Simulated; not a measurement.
Planning a run of the program on WO3 (P4/nmm). The input:

```yaml
crystal:
  lattice:
    - [5.3031, 0.0, 0.0]
    - [0.0, 5.3031, 0.0]
    - [0.0, 0.0, 3.9348]
  atoms:
    - { symbol: W, position: [0.5, 0.0, 0.9336] }
    - { symbol: W, position: [0.0, 0.5, 0.0664] }
    - { symbol: O, position: [0.25, 0.75, 0.0] }
    - { symbol: O, position: [0.75, 0.75, 0.0] }
    - { symbol: O, position: [0.75, 0.25, 0.0] }
    - { symbol: O, position: [0.25, 0.25, 0.0] }
    - { symbol: O, position: [0.5, 0.0, 0.494] }
    - { symbol: O, position: [0.0, 0.5, 0.506] }
kpoints:
  mp_grid: { grid: [4, 4, 4] }
hamiltonian:
  xc: lda
scf:
  occupations: { method: fixed }
gw:
  n_empty_bands: 461
  ecut_chi: 150
  qp_bands: [v2, c2]
  qp_kpoints: band_edges
  screening: { model: contour_deformation }
```

The database entry behind the starting cell lists a temperature of 1200 K, so it need not match the best structure at ambient conditions.

```sh
dft run input.yaml --threads 3 --pin off --max-ram 64512MiB --backend cuda --events-out ev --progress --plain --runs-dir out --devices 1 --max-vram 24GiB  # rebuilt from the run's record
```

Q: Estimate wall time and host memory on 1 × NVIDIA H100 80GB HBM3 (shared by 3 runs) with 3 threads of AMD EPYC 7R13 (Zen 3), shared host.

It took 22 s; on shared hardware allow 11 s to 44 s. Peak host memory was 2.1 GiB. The sizes that set the cost: 2141 plane waves a state, 18 irreducible k points, 493 bands summed, 479 plane waves in the screening and 8 SCF cycles.

The screening grows as filled bands × empty bands × pairs of k points, times the square of the screening basis for the matrix.

[Paths, hosts, dates, memory and timing lines, banners, echoed tables and standing remarks are left out of the program output.]

[Logs are printed without paths, hosts, clocks, repeated set-up lines and the standing remarks that a program may print on its own settings, such as how far it seeks lower states.]

[Runs of the session that timed out or met a known fault of the program may be left out.]

[Cells called generated may have been cut or substituted from an entry of the Crystallography Open Database or the Materials Project.]

[Hosts, paths, dates, database ids (printed as entryN), source tags and the programs' standing remarks are cut or masked in the printed files.]
